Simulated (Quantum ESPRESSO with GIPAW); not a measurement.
# From a shielding tensor to span, skew and asymmetry: 17O in SiO2 (Quartz)

A GIPAW calculation (PBE, plane-wave PAW, Quantum ESPRESSO with GIPAW in a patched development version; no macroscopic shape term) gives this shielding tensor, in ppm and Cartesian axes, for one O site of SiO2 (Quartz) (atom 4; bridging Si-O-Si, 141°; site symmetry 1):

```
    190.19       19.82       13.04
     21.13      217.90       31.11
     11.87       31.62      206.40
```

The cell is the P3_121 form of a database entry, atoms relaxed, static and at 0 K.

**Task.** Find the isotropic shielding, the principal values, span and skew, and the reduced anisotropy and asymmetry.

1. The isotropic value is a third of the trace: (190.19 + 217.90 + 206.40) / 3 = 204.8 ppm.

2. Line positions depend to first order on the symmetric part alone, (σ + σᵀ)/2. The antisymmetric part, at most 0.7 ppm here, drops out. Less the isotropic value, the symmetric part is

```
    -14.64       20.48       12.45
     20.48       13.07       31.36
     12.45       31.36        1.57
```

3. For this traceless matrix D, let p = tr(D²)/6 = 584.0 and q = det(D)/2 = 13707. With φ = arccos(q / p^(3/2)) / 3 = 4.59°, the eigenvalues are 2√p cos(φ + 120°·m): 48.2, -20.7 and -27.4. So σ11 = 177.4, σ22 = 184.1 and σ33 = 253.0 ppm.

4. Span Ω = σ33 − σ11 = 75.6 ppm. Skew κ = 3(σ_iso − σ22)/Ω = 0.82.

5. In the Haeberlen order, zz is the value farthest from σ_iso (253.0), yy the nearest (184.1). The reduced anisotropy is σ_zz − σ_iso = 48.2 ppm and η = (σ_yy − σ_xx)/(σ_zz − σ_iso) = 0.14.

6. From the shielding alone, a static powder pattern of a rigid site is 75.6 ppm wide, with its peak 68.9 ppm from the most shielded edge; the quadrupolar coupling of this nucleus reshapes it and can swamp it.

Wall times in the study that this comes from, which may hold more runs than are used here (PBE, SiO2, 9 atoms, k-mesh 3×3×3, cutoff 55 Ry), all on 4 MPI ranks of Arm Neoverse V1, shared host:

| program | run | wall time |
| --- | --- | --- |
| Quantum ESPRESSO | SCF | 46 s |
| Quantum ESPRESSO's gipaw.x | NMR shieldings | 2.9 min |

Each time is that of one step. Some steps read the files of earlier runs, which need not all be listed here.

[Banner, clock, file and message-heading lines were taken out of the pw.x and gipaw.x logs.]

[Logs are printed without paths, hosts, clocks, repeated set-up lines and the standing remarks that a program may print on its own settings, such as how far it seeks lower states.]

[Hosts, paths, dates, database ids (printed as entryN), source tags and the programs' standing remarks are cut or masked in the printed files.]

[This study's Quantum ESPRESSO runs used a patched development version (8.0dev).]
